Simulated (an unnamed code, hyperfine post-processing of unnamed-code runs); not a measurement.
# A contact shift by hand: 7Li in LiFeSi2O6

A spin-polarised calculation (DFT, PBEsol+U, plane-wave PAW, default files (PAW set soft_2), collinear spin, scalar-relativistic; the unnamed code) with all Fe moments parallel (S = 2.5 each) puts a spin density ρ↑ − ρ↓ of 0.02003 e/Å³, counted along the moments, at one Li nucleus (3 Fe through links of 105 to 111° (3)). Take g = 2, spin-only moments and Θ = 0 K (a pure Curie law); γ/2π of 7Li is 16.5483 MHz/T.

**Task.** Find the contact field, the hyperfine constant and the contact shift at 320 K and 290 K, supposing that the crystal is a paramagnet with these local moments at both.

1. A spin density ρ_s carries a moment density μB ρ_s, and the contact field is B_c = (2μ₀/3) μB ρ_s. For 1 e/Å³ that is 7.769 T, so B_c = 0.1556 T.

2. With H = A S·I summed over the ions, A = γB_c/(2πS) = 16.5483 × 0.1556 / 2.5 = 1.03 MHz.

3. In a field B0 the paramagnet reaches only a fraction of saturation, M/M_sat = g μB (S + 1) B0 / [3 k_B (T − Θ)]. At 320 K this is 4.8979e-03 per tesla, or 3.45 % at 7.05 T.

4. The shift is that fraction of B_c over B0, so B0 drops out: δ = 0.1556 × 4.8979e-03 × 10⁶ = 762 ppm at 320 K.

5. At 290 K it scales by (320 − Θ)/(290 − Θ) = 1.103, to 841 ppm.

6. The sign says that the spin at the nucleus is parallel to the Fe moments, as where half-filled orbitals delocalise onto the site. Over this level and the 1 other of the session's ladder with the same moment and an open gap (any hybrids aside), the field runs from 0.156 to 0.170 T. Orbital and pseudocontact parts are not included.

Run time: 1.7 min on 4 threads of Arm Neoverse V1, shared host (unnamed code, SCF and fields at the nuclei, PBEsol+U, spin-polarised, LiFeSi2O6, 20 atoms, k-mesh 5×3×3, cutoff 420 eV).

[Hosts, paths, dates, database ids (printed as entryN), source tags and the programs' standing remarks are cut or masked in the printed files.]
